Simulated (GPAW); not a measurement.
# LiH: converging an optical spectrum

Which mesh, basis and number of bands does the spectrum of LiH need?

Method: DFT, PBE, plane-wave PAW (GPAW data sets), scalar-relativistic, RPA, optical limit, in GPAW 26.7.0.

The database entry behind the starting cell differs from later determinations by our own check (the deuteride, about 0.2 % short), so it need not match the best structure at ambient conditions.

### 1. The starting structure

The structure is cubic, space group Fm-3m (No. 225). The conventional cell has a = 4.074 Å, b = 4.074 Å, c = 4.074 Å, α = 90.00°, β = 90.00°, γ = 90.00°. Li has 6 H at 2.04 Å nearest. Nearest to H lie 6 Li at 2.04 Å. Farther neighbours are not listed.

Structure file:

```cif
data_structure
_symmetry_space_group_name_H-M 'P 1'
_symmetry_Int_Tables_number 1
_cell_length_a 2.8804
_cell_length_b 2.8804
_cell_length_c 2.8804
_cell_angle_alpha 60.000
_cell_angle_beta 60.000
_cell_angle_gamma 60.000
_cell_volume 16.90
loop_
_atom_site_label
_atom_site_type_symbol
_atom_site_fract_x
_atom_site_fract_y
_atom_site_fract_z
_atom_site_occupancy
Li1 Li 0.00000 0.00000 0.00000 1
H2 H 0.50000 0.50000 0.50000 1
```

### 2. Ground state

First the ground state: is it a metal or has it a gap?

File gs.py:

```python
from ase import Atoms
from ase.dft.bandgap import bandgap
from gpaw import GPAW, PW, FermiDirac

atoms = Atoms(['Li', 'H'],
              cell=[[0.000000000000, 2.036750000000, 2.036750000000],
                    [2.036750000000, 0.000000000000, 2.036750000000],
                    [2.036750000000, 2.036750000000, 0.000000000000]],
              scaled_positions=[[0.000000000000, 0.000000000000, 0.000000000000],
                                [0.500000000000, 0.500000000000, 0.500000000000]],
              pbc=[True, True, True])
atoms.calc = GPAW(mode=PW(500), xc='PBE', kpts={'size': (9, 9, 9), 'gamma': True},
                  occupations=FermiDirac(0.05), maxiter=150, txt='gs.txt')
print('energy (eV)', atoms.get_potential_energy())
print('Fermi level (eV)', atoms.calc.get_fermi_level())
print('valence electrons', atoms.calc.get_number_of_electrons())
print('gap (eV)', bandgap(atoms.calc, output=None)[0])
print('direct gap (eV)', bandgap(atoms.calc, direct=True, output=None)[0])
atoms.calc.write('gs.gpw')
```

The run is started by

```bash
OMP_NUM_THREADS=1 python gs.py
```

Numbers of over 12 decimals in the logs are rounded to 6 here.

Log:

```text
__  _  _
 | _ |_)|_||  |
 |__||  | ||/\| - 26.7.0

Versions:
  Python: 3.12.14
  ASE:    3.29.0
  Numpy:  2.5.5
  Scipy:  1.18.1
  Libxc:  7.0.0

Input parameters:
  mode=PW(ecut=500.0),
  kpts=MonkhorstPack(size=(9, 9, 9), gamma=True),
  maxiter=150,
  occupations=Occupations(name='fermi-dirac', width=0.05, fixmagmom=False),
  xc=XC(name='PBE')

Diagonalizing LCAO Hamiltonian
Converting LCAO to pw mode

[...]
|          1 |        15.091 |     0.000 |
|          2 |        17.137 |     0.000 |
|          3 |        17.137 |     0.000 |
|          4 |        17.137 |     0.000 |

Gap: 3.280 eV
Transition (v -> c):
  (s=0, k=29, n=0, [0.44, 0.44, -0.11]) -> (s=0, k=29, n=1, [0.44, 0.44, -0.11])
No difference between direct/indirect transitions

--- standard output ---
energy (eV) -6.097055
Fermi level (eV) 0.595337
valence electrons 2.0
gap (eV) 3.280426
direct gap (eV) 3.280426
[key lines of the parts left out:]
Converged in 8 steps
Free energy:      -6.097055
dipole moment: (-2.336718, -2.336718, -2.336718)  # |e|*Ang
```

Run time: 3.8 s. Hardware: 1 thread of Arm Neoverse V1, shared host; peak memory 0.11 GiB.

There is a gap, 3.28 eV on this mesh (points off the mesh can give less), so no carriers' term is needed.

### 3. Bands for the response

The response needs many more empty bands than the density does.

File nscf.py:

```python
from ase.dft.bandgap import bandgap
from gpaw import GPAW, FermiDirac

calc = GPAW('gs.gpw').fixed_density(kpts={'size': (15, 15, 15), 'gamma': True}, nbands=24, convergence={'bands': 18},
                                    occupations=FermiDirac(0.001), txt='nscf.txt')
print('gap (eV)', bandgap(calc, output=None)[0])
print('direct gap (eV)', bandgap(calc, direct=True, output=None)[0])
print('top band over the Fermi level (eV)', min(calc.get_eigenvalues(kpt=k)[17] for k in range(len(calc.get_ibz_k_points()))) - calc.get_fermi_level())
calc.write('full.gpw', mode='all')
```

The run is started by

```bash
OMP_NUM_THREADS=1 python nscf.py
```

Log:

```text
Diagonalizing LCAO Hamiltonian
Converting LCAO to pw mode
convergence criteria:
- Maximum integral of absolute [eigenst]ate change: 4e-08 eV^2 / valence electron
maximum number of iterations: 150

SCF iterations
|iter     |      energy | eigst |  dens |
|iter:   1||             | +4.06 |       |
|iter:   2||             | +2.22 |       |
|iter:   3||             | -0.53 |       |
[...]
|iter:   7||             | -6.73 |       |
|iter:   8||             | -7.28 |       |
|iter:   9||             | -7.84c|       |
SCF steps: 9
  __  _  _
 | _ |_)|_||  |
 |__||  | ||/\| - 26.7.0

Versions:
  Python: 3.12.14
  ASE:    3.29.0
  Numpy:  2.5.5
  Scipy:  1.18.1
  Libxc:  7.0.0

Input parameters:
  mode=PW(ecut=500.0),
  convergence={'bands': 18},
  gpts=array([15, 15, 15]),
  kpts=MonkhorstPack(size=(15, 15, 15), gamma=True),
  maxiter=150,
  nbands=24,
  occupations=Occupations(name='fermi-dirac', width=0.001, fixmagmom=False),
  parallel={},
  xc=XC(name='PBE')

--- standard output ---
gap (eV) 3.097547
direct gap (eV) 3.097547
top band over the Fermi level (eV) 44.302470
```

It took 20 s on 1 thread; peak memory 0.14 GiB.

### 4. Dielectric function, RPA

Transitions between filled and empty bands, summed over the zone, give the optical response, so mesh, band count and broadening shape it.

The induced potential is part of this response.

File df.py:

```python
from gpaw.response.df import DielectricFunction

df = DielectricFunction('full.gpw', frequencies={'type': 'nonlinear', 'domega0': 0.03, 'omega2': 8},
                        ecut=60,
                        eta=0.15,
                        nbands=18,
                        txt='df.txt')
for direction in ['x']:
    df.get_dielectric_function(xc='RPA', direction=direction, filename=f'df_{direction}.csv')
```

The run is started by

```bash
OMP_NUM_THREADS=1 python df.py
```

Log:

```text
Using integrator: PointIntegrator
NonLinearFrequencyDescriptor(from 0.000 to 67.765 eV, 502 points)
Nonperiodic BCs:  [False False False]
Using integrator: PointIntegrator
NonLinearFrequencyDescriptor(from 0.000 to 67.765 eV, 502 points)
Nonperiodic BCs:  [False False False]

Calculating chi0 body with:
    Ground state adapter containing:
    Number of spins: 1
    Number of kpoints: 3375
    Number of irreducible kpoints: 120
    Number of completely occupied states: 1
    Number of partially occupied states: 1

    Linear response parametrization:
    q_c: [0.0, 0.0, 0.0]
[...]
Calculating chi0 optical extensions with:
    Ground state adapter containing:
    Number of spins: 1
    Number of kpoints: 3375
    Number of irreducible kpoints: 120
    Number of completely occupied states: 1
    Number of partially occupied states: 1

    Linear response parametrization:
    Number of frequency points: 502
    Planewave cutoff: 60.0
    Number of bands: 18
    Number of planewaves: 15
    Broadening (eta): 0.15
Integrating chi0 head and wings.

Symmetries of q_c:
    Direct symmetries (Uq -> q): 48
    Indirect symmetries (TUq -> q): 0
In total 48 allowed symmetries.

120 groups of equivalent kpoints. 96.444444% reduction.

Integral kind: spectral function wings
```

The job ended after 3.3 s (1 thread; peak memory 0.15 GiB).

The Im ε, E ∥ x has structure finer than the step of the table below, so its rows give means over 0.5 eV, whole bins alone (the curve runs from 0 to 15.0 eV). Peaks (eV: height): 4.29: 3.79, 5.22: 4.28, 7.21: 5.62, 8.09: 4.46.

Values under the direct gap are tails of Lorentzian lines. Table of Im ε, E ∥ x by photon energy; means over each step:

| photon energy (eV) | Im ε, E ∥ x |
| --- | --- |
| 0.5 | 0.0163 |
| 1.0 | 0.0356 |
| 1.5 | 0.0632 |
| 2.0 | 0.113 |
| 2.5 | 0.255 |
| 3.0 | 1.21 |
| 3.5 | 2.76 |
| 4.0 | 3.30 |
| 4.5 | 2.76 |
| 5.0 | 3.73 |
| 5.5 | 3.14 |
| 6.0 | 3.76 |
| 6.5 | 4.50 |
| 7.0 | 5.03 |
| 7.5 | 4.13 |
| 8.0 | 4.03 |
| 8.5 | 2.80 |
| 9.0 | 2.03 |
| 9.5 | 1.91 |
| 10.0 | 1.33 |
| 10.5 | 0.949 |
| 11.0 | 1.14 |
| 11.5 | 1.02 |
| 12.0 | 1.02 |
| 12.5 | 0.834 |
| 13.0 | 0.864 |
| 13.5 | 0.672 |
| 14.0 | 0.542 |
| 14.5 | 0.492 |

### 5. K-mesh of the sum at mesh points

A plain sum over mesh points converges slowly, because sharp features of the joint density of states are sampled at few places.

Changes to df.py since step 4:

```diff
@@ -5,3 +5,3 @@
                         eta=0.15,
-                        nbands=18,
+                        nbands=13,
                         txt='df.txt')
```

Each run of this series follows a band step on its own mesh, and only the first axis is run.

```
k-mesh of the sum at mesh points  electronic dielectric constant ε∞, mean over x, y and z (by symmetry where fewer were run)  against the last (%)  curve against the last (%)   time  memory (GiB)
                           6×6×6                                                                                        4.11                 +5.92                        53.1  4.7 s          0.14
                           8×8×8                                                                                       3.933                 +1.38                        40.6    6 s          0.14
                        10×10×10                                                                                       3.891                 +0.28                        22.5  7.9 s          0.14
                        15×15×15                                                                                        3.88                 +0.00                         0.0   23 s          0.15
```

The curve's departure is the area between Im ε of a run and of the last, over the area under the last, as far as both reach. Times are for 1 thread of Arm Neoverse V1, shared host, the bands' step included.

The Im ε has structure finer than the step of the table below, so its rows give means over 0.5 eV, whole bins alone (the curve runs from 0 to 15.0 eV). Peaks (eV: height): 6×6×6 3.02: 5.44, 4.16: 9.61, 6.18: 11.6, 7.32: 8.28, 8.09: 4.14, 8.70: 3.92, 12.50: 2.25; 10×10×10 3.43: 3.75, 4.24: 3.65, 4.84: 5.64, 5.71: 4.51, 6.39: 6.12, 7.32: 6.10, 8.27: 4.40; 15×15×15 4.29: 3.79, 5.22: 4.28, 7.21: 5.62, 8.09: 4.46.

The runs together. Im ε against photon energy; means over each step:

```
photon energy (eV)   6×6×6  10×10×10  15×15×15
               0.5  0.0214    0.0167    0.0163
               1.0  0.0483    0.0367    0.0356
               1.5  0.0915    0.0657    0.0632
               2.0   0.190     0.121     0.113
               2.5   0.672     0.306     0.255
               3.0    3.55      1.36      1.21
               3.5    1.19      2.62      2.76
               4.0    5.24      2.89      3.30
               4.5    2.62      3.39      2.76
               5.0   0.810      3.50      3.73
               5.5    2.57      3.46      3.14
               6.0    7.94      2.87      3.76
               6.5    3.62      4.91      4.50
               7.0    3.49      5.17      5.03
               7.5    4.93      4.38      4.13
               8.0    3.14      3.46      4.03
               8.5    2.77      3.09      2.80
               9.0    2.22      2.26      2.03
               9.5    1.76      1.42      1.91
              10.0    2.16      1.60      1.33
              10.5    1.31      1.26     0.949
              11.0   0.649     0.788      1.14
              11.5   0.630      1.12      1.02
              12.0   0.658     0.894      1.02
              12.5    1.64     0.906     0.834
              13.0   0.735     0.948     0.864
              13.5   0.492     0.616     0.672
              14.0   0.402     0.610     0.542
              14.5   0.576     0.476     0.492
```

From 10×10×10 on, the result stays within 1 % of the last run, at 34 % of its time. The curve still moves by 23 % between the last two runs.

### 6. Number of bands

Each empty band adds transitions at higher energy and a little to the static response.

Changes to df.py since step 5:

```diff
@@ -5,3 +5,3 @@
                         eta=0.15,
-                        nbands=13,
+                        nbands=3,
                         txt='df.txt')
```

The other runs of the series differ from it in this setting alone.

```csv
number of bands,"electronic dielectric constant ε∞, mean over x, y and z (by symmetry where fewer were run)",against the last (%),main peak (eV),time,memory (GiB)
3 bands,3.827,-1.36,7.21,23 s,0.14
4 bands,3.863,-0.44,7.20,23 s,0.14
6 bands,3.866,-0.36,7.20,23 s,0.14
11 bands,3.874,-0.14,7.20,23 s,0.14
18 bands,3.88,+0.00,7.19,23 s,0.15
```

Times are for 1 thread of Arm Neoverse V1, shared host, the bands' step included.

The Im ε has structure finer than the step of the table below, so its rows give means over 0.25 eV, whole bins alone (the curve runs from 0 to 8.39 eV). Peaks (eV: height): 3 bands 4.290: 3.77, 5.221: 4.27, 7.210: 5.77, 8.087: 4.75; 6 bands 4.290: 3.75, 5.221: 4.23, 7.210: 5.61, 8.087: 4.50; 18 bands 4.290: 3.79, 5.221: 4.28, 7.210: 5.62, 8.087: 4.46.

The runs together. Im ε against photon energy; means over each step:

```csv
photon energy (eV),3 bands,6 bands,18 bands
0.25,0.00791,0.00786,0.00794
0.50,0.0161,0.0160,0.0162
0.75,0.0251,0.0249,0.0252
1.00,0.0353,0.0351,0.0354
1.25,0.0473,0.0470,0.0475
1.50,0.0623,0.0620,0.0626
1.75,0.0822,0.0818,0.0826
2.00,0.111,0.110,0.111
2.25,0.155,0.154,0.156
2.50,0.238,0.238,0.240
2.75,0.460,0.459,0.463
3.00,1.28,1.28,1.29
3.25,1.75,1.74,1.76
3.50,2.97,2.97,3.00
3.75,3.19,3.18,3.21
4.00,3.16,3.14,3.18
4.25,3.67,3.65,3.69
4.50,2.60,2.58,2.61
4.75,2.44,2.43,2.48
5.00,3.86,3.84,3.91
5.25,4.03,3.99,4.04
5.50,3.01,2.97,3.01
5.75,2.78,2.76,2.81
6.00,3.83,3.81,3.88
6.25,4.39,4.35,4.43
6.50,4.62,4.55,4.61
6.75,4.38,4.30,4.35
7.00,5.10,5.01,5.07
7.25,5.50,5.33,5.34
7.50,4.03,3.88,3.88
7.75,3.86,3.72,3.73
8.00,4.43,4.23,4.22
8.25,3.90,3.64,3.57
```

From 4 bands on, the result stays within 1 % of the last run, at 97 % of its time.

### 7. Local-field cutoff

This series holds local fields. The dielectric matrix grows with this cutoff, and its cost grows faster.

File df.py:

```python
from gpaw.response.df import DielectricFunction

df = DielectricFunction('full.gpw', frequencies={'type': 'nonlinear', 'domega0': 0.03, 'omega2': 8},
                        ecut=10,
                        eta=0.15,
                        nbands=18,
                        txt='df.txt')
for direction in ['x']:
    df.get_dielectric_function(xc='RPA', direction=direction, filename=f'df_{direction}.csv')
```

The other runs of the series differ from it in this setting alone.

```csv
local-field cutoff,"electronic dielectric constant ε∞, mean over x, y and z (by symmetry where fewer were run)",against the last (%),main peak (eV),curve against the last (%),time,memory (GiB)
10 eV,4.271,+10.23,7.10,16.0,23 s,0.14
20 eV,4.271,+10.23,7.10,16.0,23 s,0.14
40 eV,3.88,+0.15,7.19,0.2,23 s,0.15
60 eV,3.88,+0.15,7.19,0.2,23 s,0.15
100 eV,3.875,+0.02,7.20,0.0,24 s,0.2
150 eV,3.874,+0.00,7.20,0.0,25 s,0.24
```

Times are for 1 thread of Arm Neoverse V1, shared host, the bands' step included.

The Im ε has structure finer than the step of the table below, so its rows give means over 0.5 eV, whole bins alone (the curve runs from 0 to 15.0 eV). Peaks (eV: height): 10 eV 4.24: 4.48, 5.17: 5.21, 6.39: 6.21, 7.10: 6.42; 60 eV 4.29: 3.79, 5.22: 4.28, 7.21: 5.62, 8.09: 4.46; 150 eV 4.29: 3.79, 5.22: 4.27, 7.21: 5.61, 8.09: 4.45.

The runs together. The Im ε by photon energy; means over each step:

```csv
photon energy (eV),10 eV,60 eV,150 eV
0.5,0.0192,0.0163,0.0163
1.0,0.0420,0.0356,0.0356
1.5,0.0745,0.0632,0.0631
2.0,0.133,0.113,0.113
2.5,0.298,0.255,0.255
3.0,1.40,1.21,1.21
3.5,3.26,2.76,2.76
4.0,3.91,3.30,3.29
4.5,3.29,2.76,2.75
5.0,4.69,3.73,3.72
5.5,3.79,3.14,3.13
6.0,4.89,3.76,3.75
6.5,5.56,4.50,4.49
7.0,5.97,5.03,5.02
7.5,4.47,4.13,4.13
8.0,4.20,4.03,4.02
8.5,2.60,2.80,2.80
9.0,1.97,2.03,2.03
9.5,1.83,1.91,1.91
10.0,1.18,1.33,1.33
10.5,0.947,0.949,0.947
11.0,1.17,1.14,1.13
11.5,0.997,1.02,1.02
12.0,0.940,1.02,1.01
12.5,0.732,0.834,0.834
13.0,0.717,0.864,0.865
13.5,0.529,0.672,0.673
14.0,0.416,0.542,0.543
14.5,0.381,0.492,0.493
```

From 40 eV on, the result stays within 1 % of the last run, at 96 % of its time. The whole curve is within 5 % from 40 eV on. The first 2 runs hold no local fields at all, since the cutoff lies under the shortest reciprocal vector.

### 8. What came out

```json
{
 "k-mesh of the sum at mesh points": "10×10×10 (3.891, 7.9 s)",
 "number of bands": "4 bands (3.863, 23 s)",
 "local-field cutoff": "40 eV (3.88, 23 s)"
}
```

**Reading.** Settings that hold the static response within 1 %: local-field cutoff: 40 eV; k-mesh of the sum at mesh points: 10×10×10; number of bands: 4 bands. The static response is most sensitive to the local-field cutoff, where the cheapest run is off by 10.2 %. For the whole curve within 5 %: local-field cutoff: 40 eV. Converging each setting alone doesn't prove that they hold together. Convergence concerns the numerics only. Excitons and phonon-assisted transitions are missing; PBE gaps are as a rule too small, which pulls the onset down and ε∞ up. The sum runs over mesh points, so small or evenly spaced maxima can still be ripples of the mesh.

[Machine, clock and banner lines and Python warnings are left out of the logs.]

[Logs are printed without paths, hosts, clocks, repeated set-up lines and the standing remarks that a program may print on its own settings, such as how far it seeks lower states.]

[Hosts, paths, dates, database ids (printed as entryN), source tags and the programs' standing remarks are cut or masked in the printed files.]
